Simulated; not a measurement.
# SnO2 (P4_2/mnm): V_Sn, q = −1, part 2 of 2

How does the lattice of SnO2 (P4_2/mnm) respond to V_Sn at charge −1, and which states lie at the filling edge? The model is a cell of 72 host atoms with 1 Sn taken out.

Plane-wave PAW DFT, r2SCAN; relaxation and single points of a defect supercell at fixed charge in a uniform background.

So far: Starting point; Geometry, r2SCAN.

## Step 3: Levels and charges at this geometry

Level of this step: plane-wave PAW DFT, r2SCAN; single point of a charged defect supercell on the structure relaxed with r2SCAN; PAW set soft_1.

The relaxed structure is kept and the sampling changed to a 2×2×2 shifted mesh. This run also reports how far each state near the gap is spread, and the spin density at the nuclei.

The sampling is now a 2×2×2 shifted mesh.

qm1_M3.point/input.yaml reads:

```yaml
crystal:
  checkpoint: "../qm1_M3.relax.run"
  host: checkpoint
total_charge: -1
basis:
  ecutwfc: 500
  xc_grid: 2
hamiltonian:
  xc: r2scan
  pseudopotentials: { kind: paw, paw: { folder: soft_1 } }
kpoints:
  mp_grid: { grid: [2, 2, 2], shift: [0.5, 0.5, 0.5] }
magnetization:
  spin_polarized: true
  initial_magnetization: 3
  spin_locking: { lock_magnetization: hard }
scf:
  occupations: { method: fermi_dirac, width: 0.01 }
  max_iter: 80
output:
  forces: true
  eigenvalues: true
  charged_corrections:
    epsilon: [4.6, 4.6, 4.91]
    static_epsilon: [13.48, 13.48, 10.42]
    defect_position: [0.5, 0.5, 0.666667]
  eigenstates: { localisation: true }
  populations: true
  efg: {}
  band_densities: [{ bands: [v1, v1] }, { bands: [c1, c1] }]
  write_density: true
  write_potential: true
  volumetric_format: npy
checkpoint:
  read: "../qm1_M3.relax.run"
  write: "../qm1_M3.point.run"
  compress: false
  write_wavefunctions: false
  write_every: 100000
```

Command:

```console
$ dft run input.yaml --threads 8 --pin off --max-ram 15073MiB --backend cpu --events-out ev --progress --plain --runs-dir out
```

Numbers of over 12 decimals in the logs are rounded to 6 here.

The log of the run:

```text
[...]
crystal.checkpoint: the structure is that of <dir>, a `relax` run, at its step 19: its result, under r2scan at a charge of -1 e; 71 atoms read, 0 with a starting moment; crystal.structure_sha256 for this input is
Sn: output.efg is read without spin–orbit coupling, which moves field gradients at and beside such atoms by some per cent and up to a factor of two; PAW files take it under magnetization.noncollinear and magnetization.spin_orbit
[...]
Crystal: 71 atoms, lattice volume = 869.415 Å³
Basis set: ecut = 500 eV, 22119 PW (Γ), exchange–correlation on 144×144×144 points (8 copies of the dense FFT grid, shifted against one another)
Bands: 378, of which v1, the nominal top of the filled ones, is band 306 counted from 1 (305 counted from 0)
Symmetry: 1 space group operations
[...]
k-points: 4 of 8 (time reversal used)
[...]
Stability of the state it starts from, as read at its close in the collinear treatment: not read, because the mixer in use, unlike msr1, does not test its closes by its own steps (another_mixer); its run was given moments
Starting moments: Σ|m| = 3 μB on 71 of 71 sites; this step starts from the density that it was given
[...]
SCF iter  12: F=-166170.010933 eV  HF=-166170.010933 eV  |F-HF|=8.15e-10  |Δ(HF+E_count)|=   2.97e-8  Δρ=1.92e-6 (↑1.25e-6 ↓1.92e-6)  dr2=4.91e-8  dr2_τ=6.97e-10  dr2_m=2.43e-9  M=3.000 μB ∫|m|=3.366 μB  ethr=1.64e-11  ⟨swp⟩=9.0  Hψ=17620  notcnv=0
SCF 1 converged in 12 iterations: F = -166170.010933 eV  dr2 = 4.91e-8
[...]
this state was not tested for a lower state beside it, because the mixer in use, unlike msr1, does not test its closes by its own steps (another_mixer; see scf.mixing.algorithm and scf.lower_state_search)
SCF converged after 12 iterations
Magnetization: 3.0000 μB (307.0000 up, 304.0000 down)
Absolute magnetization: 3.3721 μB (∫|ρ↑−ρ↓|, with the PAW one-centre terms)
[...]
Per-site moments (μB) at R_I (Å): [(-0.000131746, 0.844843), (-1.181603241687367e-5, 0.847407), (0.0011586, 0.848337), [... 68 left out ...]
Free energy (F): -166170.010933 eV
[...]
Internal energy: -166170.010933 eV  (E = F + TS)
E sigma→0 (E₀):  -166170.010933 eV
Fermi energy:    8.937892 (↑ 9.977627, ↓ 8.937892) eV
[...]
--- Forces (eV/Å), atoms counted from 1 ---
  atom   1  Sn     0.00012253    -0.00070259     0.00499000
  atom   2  Sn     0.00251634     0.00245609     0.00249449
  [... 15 atoms left out ...]
  atom  18  O     -0.02587242    -0.01197797    -0.00077125
  [... 9 atoms left out ...]
  atom  28  O     -0.01238730     0.00927670    -0.00768045
  [... 5 atoms left out ...]
  atom  34  O      0.00069517    -0.01269798    -0.00734713
  [... 1 atom left out ...]
  atom  36  O     -0.00949028    -0.00644792     0.01097807
  [... 8 atoms left out ...]
  atom  45  O      0.00663508    -0.00113216     0.00435104
  [... 5 atoms left out ...]
  atom  51  O      0.00075528     0.01599491    -0.00701992
  [... 2 atoms left out ...]
  atom  54  O     -0.00056688     0.00146711     0.01028662
  [... 1 atom left out ...]
  atom  56  Sn     0.00935567    -0.01494963     0.04166233
  [... 5 atoms left out ...]
  atom  62  Sn    -0.01038624     0.00490796     0.03122922
  [... 7 atoms left out ...]
  atom  70  O      0.00146216    -0.00378252     0.01012243
  [... 1 atom left out ...]
  max |Σ_I F_I| component: 2.32e-3 eV/Å
--- PAW observables at the nuclei: V_zz in 10²¹ V/m², potentials from the cell's mean, atoms counted from 1 ---
  [... 34 lines on atoms farther from the defect left out ...]
  atom  18  O  V_zz =   +17.626110   η = 0.4411   by run symmetry: allowed
            electrostatic potential = -625.365974 V   contact ρ = 2161.301573 e/Å³   contact ρ_s (e/Å³): all electrons +0.639951, valence +1.964921
  [... 18 lines on atoms farther from the defect left out ...]
  atom  28  O  V_zz =   +10.053395   η = 0.5412   by run symmetry: allowed
[...]
atom  34  O  V_zz =   +18.893711   η = 0.7765   by run symmetry: allowed
[...]
atom  36  O  V_zz =   -10.517545   η = 0.1783   by run symmetry: allowed
[...]
atom  45  O  V_zz =   +19.136432   η = 0.7670   by run symmetry: allowed
[...]
atom  51  O  V_zz =   +10.148562   η = 0.5307   by run symmetry: allowed
[...]
atom  54  O  V_zz =   -10.517426   η = 0.1804   by run symmetry: allowed
[...]
atom  56  Sn V_zz =    -9.394631   η = 0.2557   by run symmetry: allowed
[...]
atom  62  Sn V_zz =    -9.360169   η = 0.2730   by run symmetry: allowed
[...]
atom  70  O  V_zz =    +8.083152   η = 0.8694   by run symmetry: allowed
[...]
F Makov-Payne    = n/a  (the rows are of the electrons' constant alone; dft place-levels tells what screens the charge)
[...]
--- Band table (eV; the first three rows and the last of 8) ---
[...]
[... further k-points left out ...]
--- Löwdin populations: 71 sites ---
  site symbol       q [e]    m [muB]
     0     Sn     12.1515    -0.0017
     1     Sn     12.1530    -0.0004
  [... 15 atoms left out ...]
    17      O      6.4618     0.8372
  [... 9 atoms left out ...]
    27      O      6.8426     0.0973
  [... 5 atoms left out ...]
    33      O      6.4914     0.8515
  [... 1 atom left out ...]
    35      O      6.8629     0.0031
  [... 8 atoms left out ...]
    44      O      6.4876     0.8597
  [... 5 atoms left out ...]
    50      O      6.8450     0.0920
  [... 2 atoms left out ...]
    53      O      6.8630     0.0030
  [... 1 atom left out ...]
    55     Sn     12.1490    -0.0200
  [... 5 atoms left out ...]
    61     Sn     12.1492    -0.0201
  [... 7 atoms left out ...]
    69      O      6.8298     0.0897
  [... 1 atom left out ...]
  spilling = 0.005105 (of n_electrons = 611.000000)
--- Band densities, each state counted as filled ---
  window                                       electrons  max residual (eV)  cut levels
  bands: [v1, v1]                    1.000000 + 1.000000             3.7e-4           0
  bands: [c1, c1]                    1.000000 + 1.000000             2.9e-4           0
```

The job ended after 3.7 min (8 threads of Arm Neoverse V2, shared host; peak memory 13 GiB; 29 min of CPU time).

Under r2SCAN at a 2×2×2 shifted mesh the largest force component on this structure is 0.04 eV/Å.

States next to the filling edge at the first k-point, on the run's own zero (eigenstates.tsv). The participation number counts the atoms that a state is spread over, of 71; bands count from 0.

| spin | band | energy (eV) | occupation | participation | largest share on | share |
| --- | --- | --- | --- | --- | --- | --- |
| down | 298 | 8.085 | 1.00 | 21.4 | O70 | 0.16 |
| down | 299 | 8.321 | 1.00 | 6.3 | O28 | 0.28 |
| down | 300 | 8.451 | 1.00 | 6.2 | O51 | 0.26 |
| down | 301 | 8.488 | 1.00 | 5.8 | O28 | 0.28 |
| down | 302 | 8.661 | 1.00 | 4.9 | O28 | 0.36 |
| down | 303 | 8.706 | 1.00 | 4.2 | O70 | 0.41 |
| down | 304 | 9.172 | 0.00 | 2.1 | O18 | 0.68 |
| down | 305 | 9.297 | 0.00 | 2.5 | O34 | 0.62 |
| down | 306 | 9.335 | 0.00 | 2.5 | O45 | 0.62 |
| down | 307 | 11.434 | 0.00 | 67.9 | Sn2 | 0.02 |
| down | 308 | 12.844 | 0.00 | 46.8 | Sn38 | 0.04 |
| up | 301 | 8.059 | 1.00 | 14.4 | O70 | 0.21 |
| up | 302 | 8.210 | 1.00 | 7.3 | O28 | 0.28 |
| up | 303 | 8.295 | 1.00 | 4.4 | O51 | 0.44 |
| up | 304 | 8.321 | 1.00 | 6.9 | O28 | 0.27 |
| up | 305 | 8.519 | 1.00 | 4.8 | O28 | 0.37 |
| up | 306 | 8.570 | 1.00 | 4.4 | O70 | 0.37 |
| up | 307 | 11.384 | 0.00 | 67.7 | Sn7 | 0.02 |
| up | 308 | 12.787 | 0.00 | 46.5 | Sn44 | 0.04 |
| up | 309 | 12.962 | 0.00 | 49.0 | Sn13 | 0.05 |
| up | 310 | 13.124 | 0.00 | 55.4 | Sn2 | 0.05 |
| up | 311 | 13.568 | 0.00 | 57.3 | Sn55 | 0.04 |

Under r2SCAN at the first k-point of a 2×2×2 shifted mesh, the highest filled state is spin down, spread over 4 of 71 atoms, and the lowest empty one, 0.47 eV above it, is spin down, spread over 2 of 71 atoms.

Löwdin populations of the atoms near the centre, and their excess over far atoms of the same element, which can also hold differences between inequivalent host sites (the log counts sites from 0):

```
atom  distance from the centre (Å)  electrons  excess
 O18                          2.02      6.462  -0.406
 O70                          2.09      6.830  -0.038
 O28                          2.16      6.843  -0.025
 O51                          2.16      6.845  -0.022
 O34                          2.25      6.491  -0.376
 O45                          2.25      6.488  -0.380
Sn56                          3.18     12.149  -0.004
Sn62                          3.18     12.149  -0.004
```

The largest moments in the atoms' spheres: O45 0.74, O34 0.73, O18 0.72, O28 0.09, O47 0.09, O23 0.08 μB.

Isotropic hyperfine couplings from the contact spin densities (Fermi contact term with core polarisation, no dipolar part), the largest:

```csv
atom,isotope,distance from the centre (Å),contact spin density (e/Å³),A (MHz)
Sn31,119Sn,3.78,-1.07,88.4
Sn43,119Sn,3.78,-1.07,88.2
Sn7,119Sn,3.74,-1.05,87.2
Sn13,119Sn,3.74,-1.05,87.2
Sn62,119Sn,3.18,-1.05,86.6
Sn56,119Sn,3.18,-1.04,86.0
Sn67,119Sn,3.67,-0.294,24.4
O45,17O,2.25,0.813,-24.4
O34,17O,2.25,0.813,-24.3
Sn61,119Sn,3.66,-0.293,24.3
```

Spin density in the ab plane at fractional z = 0.667, through the centre, with atoms of Sn and O within 0.45 Å of it.

Values in units of 1e-1 e/Å³, 13 rows by 16 columns, each cell a mean:
```
 0.0  0.0  0.0  0.0  0.0  0.0  0.0  0.0  0.0  0.0  0.0  0.0  0.0  0.0  0.0  0.0
 0.0  0.0  0.0  0.0  0.0  0.1  0.0  0.0  0.0  0.0  0.0  0.0  0.0  0.0  0.0  0.0
 0.0  0.0  0.0  0.0  0.0  0.0  0.0  0.0  0.0  0.0  0.0  0.0  0.0  0.0  0.0  0.0
 0.0  0.0  0.0  0.0  0.0  0.0  0.0  0.0  0.0  0.1  0.5  0.1  0.0  0.0  0.0  0.0
 0.0  0.0  0.0  0.0  0.0  0.0  0.0  0.0  0.0  0.3  1.2  0.6  0.0  0.0  0.0  0.0
 0.0  0.0  0.0  0.0  0.0  0.0  0.0  0.0  0.0  0.0  0.1  0.1  0.0  0.0  0.0  0.0
 0.0  0.0  0.0  0.0  0.1  0.1  0.0  0.0  0.0  0.0  0.0  0.0  0.0  0.0  0.0  0.0
 0.0  0.0  0.0  0.1  1.5  5.3  0.2  0.0  0.0  0.0  0.0  0.0  0.0  0.0  0.0  0.0
 0.0  0.0  0.0  0.1  1.4  8.6  7.0  0.4  0.0  0.0  0.0  0.0  0.0  0.0  0.0  0.0
 0.0  0.0  0.0  0.0 -0.1  1.0  1.6  0.2  0.0  0.0  0.0  0.0  0.0  0.0  0.0  0.0
 0.0  0.0  0.0  0.0  0.0  0.0  0.0  0.0  0.0  0.0  0.0  0.0  0.0  0.0  0.0  0.0
 0.0  0.0  0.0  0.0  0.0  0.0  0.0  0.0  0.0  0.0  0.0  0.0  0.0  0.0  0.0  0.0
 0.0  0.0  0.0  0.0  0.0  0.0  0.0  0.0  0.0  0.0  0.0  0.0  0.0  0.0  0.0  0.0
```
Columns run along a (9.5 Å), rows up along b (9.5 Å). Atoms in or near the plane, at fractional coordinates: Sn at (0.00, 0.00), O at (0.15, 0.15), O at (0.35, 0.35), Sn at (0.00, 0.50), O at (0.15, 0.66), O at (0.35, 0.85), Sn at (0.50, 0.00), O at (0.66, 0.15), O at (0.85, 0.35), O at (0.65, 0.66), O at (0.85, 0.85).

Valence density in the ab plane at fractional z = 0.667, through the centre, with atoms of Sn and O within 0.45 Å of it. It is the smooth field of the valence electrons, not physical close to the nuclei.

Ten even steps from '0' (0 e/Å³) to '9' (11 e/Å³), each cell a mean:
```
741000000000376200000000026
110000000000011000000000001
000000002431000000000134200
000000003641000000000156300
000000001220000000000022100
000000000000000000000000000
000111000000000001100000000
001452000000000025410000000
001452000000000025510000000
000110000000000001100000000
520000000000000000000000014
951000000000000000000000028
730000000000000000000000025
100000000000000000000000001
000000001431000000000133100
000000002641000000000156300
000000001210000000000023100
000000000000000000000000000
000110000000000001100000000
001352000000000014410000000
001363000000000025520000000
000121000000000012200000000
420000000000243100000000013
951000000001498300000000027
```
Columns run along a (9.5 Å), rows up along b (9.5 Å). Atoms in or near the plane, at fractional coordinates: Sn at (0.00, 0.00), O at (0.15, 0.15), O at (0.35, 0.35), Sn at (0.00, 0.50), O at (0.15, 0.66), O at (0.35, 0.85), Sn at (0.50, 0.00), O at (0.66, 0.15), O at (0.85, 0.35), O at (0.65, 0.66), O at (0.85, 0.85).

Electrostatic potential energy in the ab plane at fractional z = 0.667, through the centre, with atoms of Sn and O within 0.45 Å of it. With pseudopotentials it is smooth inside the atoms' cores, unlike the true potential.

Values in eV, 13 rows by 16 columns, each cell a mean:
```
 -5 -10  10  14  15   9  -1 -11  -4 -10  10  14  15  10  -2 -10
  3   9  12  13   4 -24 -14   5   2   9  12  13   6 -24 -16   5
 14  14  13  11   6 -13  -1  15  15  14  13  11   7 -12  -2  15
 15   8  -9   3  10  12  15  17  17  12  -6   2  10  12  14  15
  7  -6 -27  -7  13  15  16  17  17   3 -26 -11  13  13  11   8
 -9  -6   5  13  16  16  17  18  18  17   9  14  15  12   1 -12
 10 -14   9  14  16  16  17  18  18  18  17  17  16  12  -6  -1
-10   2  11  13  10  -7   4  17  18  17  16  16  13  -5  -4  -8
 12  13  13  12   1 -27 -17  15  17  16  15  13   2 -27 -16  12
 15  15  11  10   9   4   9  15  16  16  12  10   9   4  11  15
 13   1 -24  -9  11  12  13  13  13   6 -22 -11  11  12  13  13
 -5  -2 -16   1  14  13   9  -3  -5  -1 -18  -4  14  13   8  -3
  5 -12  10  15  15  12  -3  -6   5 -13   9  15  15  12  -5  -5
```
Columns run along a (9.5 Å; values clipped at the 3rd and 97th percentile), rows up along b (9.5 Å). Atoms in or near the plane, at fractional coordinates: Sn at (0.00, 0.00), O at (0.15, 0.15), O at (0.35, 0.35), Sn at (0.00, 0.50), O at (0.15, 0.66), O at (0.35, 0.85), Sn at (0.50, 0.00), O at (0.66, 0.15), O at (0.85, 0.35), O at (0.65, 0.66), O at (0.85, 0.85).

## Step 4: Outcome

- charge: −1
- total moment: 3.00 μB, locked in the input
- energy gained in the first finished relaxation of this state as set up: 2.14 eV, from the randomly displaced start
- largest displacement from the ideal sites: 0.28 Å
- atoms nearest to the centre: O 2.02, O 2.09, O 2.16, O 2.16, O 2.25, O 2.25 Å
- highest filled state at the first k-point: spin down, spread over 4 of 71 atoms
- lowest empty state at the first k-point: 0.47 eV above it, spin down, spread over 2 of 71 atoms
- largest moment in an atom's sphere: 0.74 μB on O45; 2 others come within a tenth of that
- largest contact hyperfine coupling: 88 MHz (119Sn, Sn31)

In words: At charge −1 the cell relaxes by 2.14 eV from its start (a figure that depends in part on that start) in its first finished relaxation; after the last one (r2SCAN) atoms stand up to 0.28 Å from the ideal sites; at the first k-point the highest filled state is spread over 4 of 71 atoms and the lowest empty one lies 0.47 eV above it. The energy fell by 2.135 eV from the randomly displaced start; against the sites as typed, O45 ends farthest off, by 0.28 Å, once the mean shift is taken out. What this leaves open: r2SCAN makes the gap too small and tends to spread out bound carriers; spin–orbit coupling, which can matter with heavy atoms, is left out.

[Logs are printed without paths, hosts, clocks, repeated set-up lines and the standing remarks that a program may print on its own settings, such as how far it seeks lower states.]

[Hosts, paths, dates, database ids (printed as entryN), source tags and the programs' standing remarks are cut or masked in the printed files.]

[A defect's name tells the site on which it was built; relaxed atoms can leave that site.]

[For some hosts the program warned that the k-mesh of the response run may be too coarse for force constants and the static dielectric constant; such warnings are not shown here.]
